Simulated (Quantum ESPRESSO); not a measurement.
# Grüneisen parameters and expansion of NaH (Fm-3m), part 2 of 8

Wanted: mode Grüneisen parameters of NaH and a free-energy fit over volumes.

Quantum ESPRESSO 7.5; DFT LDA, scalar-relativistic, plane waves, GBRV ultrasoft pseudopotentials.

So far. Step 2 (Probe on a coarse mesh): The start is under -2.4 GPa at this level and looks like an insulator or semiconductor on this mesh.

## (3) Finding the static equilibrium

The vibrations must be taken about the equilibrium of this functional, not about the starting cell, so the structure is relaxed.

Contents of relax.in:

```
&CONTROL
  calculation   = 'vc-relax'
  prefix        = 'x'
  outdir        = './tmp'
  pseudo_dir    = './pseudo'
  tprnfor       = .true.
  tstress       = .true.
  forc_conv_thr = 2.0d-05
  etot_conv_thr = 1.0d-07
  nstep         = 40
/
&SYSTEM
  ibrav       = 0
  nat         = 2
  ntyp        = 2
  ecutwfc     = 45.0
  ecutrho     = 270.0
  occupations = 'fixed'
  nbnd        = 7
/
&ELECTRONS
  conv_thr         = 1.0d-11
  mixing_beta      = 0.7
  electron_maxstep = 100
/
&IONS
/
&CELL
  press_conv_thr = 0.1
/
ATOMIC_SPECIES
 Na     22.9898  Na.upf
 H       1.0080  H.upf
CELL_PARAMETERS angstrom
     0.000000000    2.440000000    2.440000000
     2.440000000    0.000000000    2.440000000
     2.440000000    2.440000000    0.000000000
ATOMIC_POSITIONS crystal
 Na     0.000000000   0.000000000   0.000000000
 H      0.500000000   0.500000000   0.500000000
K_POINTS automatic
 8 8 8 0 0 0
```

Launch:

```bash
$ OMP_NUM_THREADS=1 mpirun -n 8 pw.x -nk 8 -in relax.in > relax.out
```

Log:

```text
[banner, memory and clock lines left out]
Program PWSCF v.7.5

     Message from routine setup:
     using ibrav=0 with symmetry is DISCOURAGED, use correct ibrav instead

     G-vector sticks info

     bravais-lattice index     =            0
     lattice parameter (alat)  =       6.5208  a.u.
     unit-cell volume          =     196.0632 (a.u.)^3
     number of atoms/cell      =            2
     number of atomic types    =            2
     number of electrons       =        10.00
     number of Kohn-Sham states=            7
     kinetic-energy cutoff     =      45.0000  Ry
     charge density cutoff     =     270.0000  Ry
     scf convergence threshold =      1.0E-11
     mixing beta               =       0.7000
     number of iterations used =            8  plain     mixing
     energy convergence thresh.=      1.0E-07
     force convergence thresh. =      2.0E-05
     press convergence thresh. =      1.0E-01
     Exchange-correlation=  SLA  PZ   NOGX NOGC
                           (   1   1   0   0   0   0   0)
     nstep                     =           40

     celldm(1)=   6.520842  celldm(2)=   0.000000  celldm(3)=   0.000000
     celldm(4)=   0.000000  celldm(5)=   0.000000  celldm(6)=   0.000000

     crystal axes: (cart. coord. in units of alat)
               a(1) = (   0.000000   0.707107   0.707107 )
               a(2) = (   0.707107   0.000000   0.707107 )
               a(3) = (   0.707107   0.707107   0.000000 )

     reciprocal axes: (cart. coord. in units 2 pi/alat)
               b(1) = ( -0.707107  0.707107  0.707107 )
               b(2) = (  0.707107 -0.707107  0.707107 )
               b(3) = (  0.707107  0.707107 -0.707107 )

     PseudoPot. # 1 for Na read from file:
     ./pseudo/Na.upf
     Pseudo is Ultrasoft, Zval =  9.0
     Using radial grid of  819 points,  5 beta functions with:
                l(1) =   0
                l(2) =   0
                l(3) =   1
                l(4) =   1
                l(5) =   2
     Q(r) pseudized with  8 coefficients,  rinner =    1.250   1.250   1.250
                                                       1.250   1.250

     PseudoPot. # 2 for H  read from file:
     ./pseudo/H.upf
     Pseudo is Ultrasoft, Zval =  1.0
     Using radial grid of  615 points,  2 beta functions with:
                l(1) =   0
                l(2) =   0
     Q(r) pseudized with  8 coefficients,  rinner =    0.700

     atomic species   valence    mass     pseudopotential
     Na                9.00    22.98980     Na( 1.00)
     H                 1.00     1.00800     H ( 1.00)

     48 Sym. Ops., with inversion, found

   Cartesian axes

     site n.     atom                  positions (alat units)
         1        Na     tau(   1) = (   0.0000000   0.0000000   0.0000000  )
         2        H      tau(   2) = (   0.7071068   0.7071068   0.7071068  )

     number of k points=    29
                       cart. coord. in units 2pi/alat
        k(    1) = (   0.0000000   0.0000000   0.0000000), wk =   0.0039062
        k(    2) = (   0.0883883   0.0883883  -0.0883883), wk =   0.0312500
        k(    3) = (   0.1767767   0.1767767  -0.1767767), wk =   0.0312500
        k(    4) = (   0.2651650   0.2651650  -0.2651650), wk =   0.0312500
        k(    5) = (  -0.3535534  -0.3535534   0.3535534), wk =   0.0156250
        k(    6) = (   0.1767767   0.0000000   0.0000000), wk =   0.0234375
        k(    7) = (   0.2651650   0.0883883  -0.0883883), wk =   0.0937500
        k(    8) = (   0.3535534   0.1767767  -0.1767767), wk =   0.0937500
        k(    9) = (  -0.2651650  -0.4419417   0.4419417), wk =   0.0937500
        k(   10) = (  -0.1767767  -0.3535534   0.3535534), wk =   0.0937500
        k(   11) = (  -0.0883883  -0.2651650   0.2651650), wk =   0.0937500
        k(   12) = (   0.0000000  -0.1767767   0.1767767), wk =   0.0468750
        k(   13) = (   0.3535534   0.0000000   0.0000000), wk =   0.0234375
        k(   14) = (   0.4419417   0.0883883  -0.0883883), wk =   0.0937500
        k(   15) = (  -0.1767767  -0.5303301   0.5303301), wk =   0.0937500
        k(   16) = (  -0.0883883  -0.4419417   0.4419417), wk =   0.0937500
[...]
Dense  grid:    14649 G-vectors     FFT dimensions: (  36,  36,  36)

     Smooth grid:     7943 G-vectors     FFT dimensions: (  27,  27,  27)

     Initial potential from superposition of free atoms

     starting charge       9.9945, renormalised to      10.0000
     Starting wfcs are    6 randomized atomic wfcs +    1 random wfcs

     per-process dynamical memory:    17.7 Mb

     Self-consistent Calculation

     iteration #  1     ecut=    45.00 Ry     beta= 0.70
     Davidson diagonalization with overlap
     ethr =  1.00E-02,  avg # of iterations =  4.6

     Threshold (ethr) on eigenvalues was too large:
     Diagonalizing with lowered threshold

     Davidson diagonalization with overlap
     ethr =  8.39E-04,  avg # of iterations =  1.0

     total energy              =     -96.29627787 Ry
     estimated scf accuracy    <       0.08332754 Ry

     iteration #  2     ecut=    45.00 Ry     beta= 0.70
     Davidson diagonalization with overlap
     ethr =  8.33E-04,  avg # of iterations =  1.9

     total energy              =     -96.30994328 Ry
     estimated scf accuracy    <       0.00191377 Ry

     iteration #  3     ecut=    45.00 Ry     beta= 0.70
     Davidson diagonalization with overlap
     ethr =  1.91E-05,  avg # of iterations =  2.5

     total energy              =     -96.31033423 Ry
     estimated scf accuracy    <       0.00007193 Ry

     iteration #  4     ecut=    45.00 Ry     beta= 0.70
     Davidson diagonalization with overlap
     ethr =  7.19E-07,  avg # of iterations =  2.9

     total energy              =     -96.31034658 Ry
     estimated scf accuracy    <       0.00000591 Ry

     iteration #  5     ecut=    45.00 Ry     beta= 0.70
     Davidson diagonalization with overlap
     ethr =  5.91E-08,  avg # of iterations =  1.1

     total energy              =     -96.31034677 Ry
     estimated scf accuracy    <       0.00000005 Ry

     iteration #  6     ecut=    45.00 Ry     beta= 0.70
     Davidson diagonalization with overlap
     ethr =  5.01E-10,  avg # of iterations =  2.0

     total energy              =     -96.31034679 Ry
     estimated scf accuracy    <          1.4E-09 Ry

     iteration #  7     ecut=    45.00 Ry     beta= 0.70
     Davidson diagonalization with overlap
     ethr =  1.42E-11,  avg # of iterations =  2.1

     total energy              =     -96.31034679 Ry
     estimated scf accuracy    <          4.5E-11 Ry

[...]
b(2) = (  0.735247 -0.735247  0.735247 )
               b(3) = (  0.735247  0.735247 -0.735247 )

     PseudoPot. # 1 for Na read from file:
     ./pseudo/Na.upf
     Pseudo is Ultrasoft, Zval =  9.0
     Using radial grid of  819 points,  5 beta functions with:
                l(1) =   0
                l(2) =   0
                l(3) =   1
                l(4) =   1
                l(5) =   2
     Q(r) pseudized with  8 coefficients,  rinner =    1.250   1.250   1.250
                                                       1.250   1.250

     PseudoPot. # 2 for H  read from file:
     ./pseudo/H.upf
     Pseudo is Ultrasoft, Zval =  1.0
     Using radial grid of  615 points,  2 beta functions with:
                l(1) =   0
                l(2) =   0
     Q(r) pseudized with  8 coefficients,  rinner =    0.700

     atomic species   valence    mass     pseudopotential
     Na                9.00    22.98980     Na( 1.00)
     H                 1.00     1.00800     H ( 1.00)

     48 Sym. Ops., with inversion, found

   Cartesian axes

     site n.     atom                  positions (alat units)
         1        Na     tau(   1) = (  -0.0000000   0.0000000  -0.0000000  )
         2        H      tau(   2) = (   0.6800432   0.6800432   0.6800432  )

     number of k points=    29
                       cart. coord. in units 2pi/alat
[...]
k(   22) = (   0.3676237   0.1838119  -0.0000000), wk =   0.0937500
        k(   23) = (  -0.2757178  -0.4595296   0.6433415), wk =   0.1875000
        k(   24) = (  -0.1838119  -0.3676237   0.5514356), wk =   0.0937500
        k(   25) = (  -0.1838119  -0.5514356   0.7352474), wk =   0.0937500
        k(   26) = (  -0.0919059  -0.4595296   0.6433415), wk =   0.1875000
        k(   27) = (  -0.0000000  -0.3676237   0.5514356), wk =   0.0937500
        k(   28) = (  -0.7352474   0.1838119  -0.0000000), wk =   0.0468750
        k(   29) = (  -0.7352474   0.3676237  -0.0000000), wk =   0.0234375

     Dense  grid:    13107 G-vectors     FFT dimensions: (  36,  36,  36)

     Smooth grid:     7119 G-vectors     FFT dimensions: (  27,  27,  27)

     Initial potential from superposition of free atoms

     starting charge       9.9945, renormalised to      10.0000
     Starting wfcs are    6 randomized atomic wfcs +    1 random wfcs

     per-process dynamical memory:    19.0 Mb

     Self-consistent Calculation

[...]
c_bands:  1 eigenvalues not converged
[...]
total energy              =     -96.29905539 Ry
[...]
iteration #  2     ecut=    45.00 Ry     beta= 0.70
     Davidson diagonalization with overlap
     ethr =  8.42E-04,  avg # of iterations =  1.9

     total energy              =     -96.31194897 Ry
     estimated scf accuracy    <       0.00169687 Ry

     iteration #  3     ecut=    45.00 Ry     beta= 0.70
     Davidson diagonalization with overlap
     ethr =  1.70E-05,  avg # of iterations =  2.0

     total energy              =     -96.31235396 Ry
     estimated scf accuracy    <       0.00007830 Ry

     iteration #  4     ecut=    45.00 Ry     beta= 0.70
     Davidson diagonalization with overlap
     ethr =  7.83E-07,  avg # of iterations =  2.0

     total energy              =     -96.31236855 Ry
     estimated scf accuracy    <       0.00000549 Ry

     iteration #  5     ecut=    45.00 Ry     beta= 0.70
     Davidson diagonalization with overlap
     ethr =  5.49E-08,  avg # of iterations =  1.3

     total energy              =     -96.31236872 Ry
     estimated scf accuracy    <       0.00000006 Ry

     iteration #  6     ecut=    45.00 Ry     beta= 0.70
     Davidson diagonalization with overlap
     ethr =  5.57E-10,  avg # of iterations =  2.0

     total energy              =     -96.31236874 Ry
     estimated scf accuracy    <          1.0E-09 Ry

     iteration #  7     ecut=    45.00 Ry     beta= 0.70
     Davidson diagonalization with overlap
     ethr =  1.03E-11,  avg # of iterations =  2.1

     total energy              =     -96.31236874 Ry
     estimated scf accuracy    <          1.9E-11 Ry

     iteration #  8     ecut=    45.00 Ry     beta= 0.70
     Davidson diagonalization with overlap
     ethr =  1.88E-13,  avg # of iterations =  2.1

     total energy              =     -96.31236874 Ry
     estimated scf accuracy    <          3.1E-12 Ry

     iteration #  9     ecut=    45.00 Ry     beta= 0.70
     Davidson diagonalization with overlap
     ethr =  1.00E-13,  avg # of iterations =  1.0

     End of self-consistent calculation

          k = 0.0000 0.0000 0.0000 (   893 PWs)   bands (ev):

[...]
k = 0.0919 0.0919-0.0919 (   905 PWs)   bands (ev):

[...]
k = 0.1838 0.1838-0.1838 (   896 PWs)   bands (ev):

[...]
k = 0.2757 0.2757-0.2757 (   884 PWs)   bands (ev):

[...]
k = 0.1838-0.0000 0.0000 (   897 PWs)   bands (ev):

[...]
k = 0.2757 0.0919-0.0919 (   888 PWs)   bands (ev):

[...]
k = 0.3676 0.1838-0.1838 (   892 PWs)   bands (ev):

[...]
k = 0.3676-0.0000 0.0000 (   881 PWs)   bands (ev):

[...]
k = 0.4595 0.0919-0.0919 (   880 PWs)   bands (ev):

[...]
k =-0.0000-0.3676 0.3676 (   889 PWs)   bands (ev):

[...]
k = 0.5514 0.0000-0.0000 (   886 PWs)   bands (ev):

[...]
k =-0.0919-0.6433 0.6433 (   895 PWs)   bands (ev):

[...]
k =-0.0000-0.5514 0.5514 (   890 PWs)   bands (ev):

[...]
k =-0.7352 0.0000-0.0000 (   894 PWs)   bands (ev):

[...]
k = 0.3676 0.1838-0.0000 (   885 PWs)   bands (ev):

   -48.6159 -21.1568 -21.1102 -21.0949  -1.2693   8.0479  10.2217

          k =-0.2757-0.4595 0.6433 (   889 PWs)   bands (ev):

   -48.6127 -21.1808 -21.1236 -21.1019  -0.2133   6.3305   9.0779

          k =-0.1838-0.3676 0.5514 (   882 PWs)   bands (ev):

   -48.6115 -21.1910 -21.1277 -21.1057   0.4219   5.3413   8.8397

          k =-0.1838-0.5514 0.7352 (   896 PWs)   bands (ev):

   -48.6115 -21.1796 -21.1273 -21.1149   0.0904   6.5088   9.0904

          k =-0.0919-0.4595 0.6433 (   889 PWs)   bands (ev):

   -48.6102 -21.1761 -21.1460 -21.1178   0.7486   6.1631   7.6567

          k =-0.0000-0.3676 0.5514 (   891 PWs)   bands (ev):

   -48.6107 -21.1710 -21.1515 -21.1111   0.5718   6.4801   7.2419

          k =-0.7352 0.1838-0.0000 (   896 PWs)   bands (ev):

   -48.6097 -21.1858 -21.1344 -21.1253   0.8602   5.7909   8.7150

          k =-0.7352 0.3676-0.0000 (   892 PWs)   bands (ev):

   -48.6097 -21.1600 -21.1600 -21.1268   0.9706   6.8762   6.8762

     highest occupied, lowest unoccupied level (ev):     0.9706    4.5116

!    total energy              =     -96.31236874 Ry
     estimated scf accuracy    <          3.7E-14 Ry

     The total energy is the sum of the following terms:
     one-electron contribution =     -76.86172705 Ry
     hartree contribution      =      39.81199013 Ry
     xc contribution           =     -14.66031450 Ry
     ewald contribution        =     -44.60231732 Ry

     convergence has been achieved in   9 iterations

     Forces acting on atoms (cartesian axes, Ry/au):

     atom    1 type  1   force =     0.00000000    0.00000000   -0.00000000
     atom    2 type  2   force =    -0.00000000   -0.00000000    0.00000000

     Total force =     0.000000     Total SCF correction =     0.000000

     Computing stress (Cartesian axis) and pressure

          total   stress  (Ry/bohr**3)                   (kbar)     P=       -0.07
  -0.00000045   0.00000000   0.00000000           -0.07        0.00        0.00
  -0.00000000  -0.00000045  -0.00000000           -0.00       -0.07       -0.00
   0.00000000   0.00000000  -0.00000045            0.00        0.00       -0.07

     XML data file, charge density, pseudopotentials, collected wavefunctions
```

It took 7.2 s on 8 MPI ranks of Intel Xeon at 2.70GHz, shared host.

Step by step:

| step | energy less that of the first step (eV) | largest force (eV/Å) | volume (Å³) |
| --- | --- | --- | --- |
| 1 | 0.0000 | 0.0000 | 29.05 |
| 2 | -0.0059 | 0.0000 | 28.67 |
| 3 | -0.0136 | 0.0000 | 28.10 |
| 4 | -0.0223 | 0.0000 | 27.27 |
| 5 | -0.0283 | 0.0000 | 26.04 |
| 6 | -0.0285 | 0.0000 | 25.83 |
| 7 | -0.0285 | 0.0000 | 25.84 |
| 8 | -0.0275 | 0.0000 | 25.84 |

| conventional cell, symmetrised | before | after | change |
| --- | --- | --- | --- |
| a (Å) | 4.880 | 4.693 | -3.8 % |
| b (Å) | 4.880 | 4.693 | -3.8 % |
| c (Å) | 4.880 | 4.693 | -3.8 % |
| volume (Å³/atom) | 14.53 | 12.92 | -11.0 % |

The relaxed structure:

```
CELL_PARAMETERS angstrom
0.00000 2.34661 2.34661
2.34661 0.00000 2.34661
2.34661 2.34661 0.00000
ATOMIC_POSITIONS crystal
Na 0.00000 0.00000 0.00000
H 0.50000 0.50000 0.50000
```

Numbers from this step:

- volume per atom: 12.92 Å³
- pressure: -0.007000 GPa
- gap on the k-mesh: 3.541 eV

After the last step pw.x solved the final cell once more on a basis chosen for it, which moves the energy without moving the atoms.

(Part 2 of 8 ends here.)

[Logs are printed without paths, hosts, clocks, repeated set-up lines and the standing remarks that a program may print on its own settings, such as how far it seeks lower states.]

[Hosts, paths, dates, database ids (printed as entryN), source tags and the programs' standing remarks are cut or masked in the printed files.]

[A step with changed settings may run another functional than the one named; its input shows which.]

[Of the runs on displaced cells, only some may be shown.]
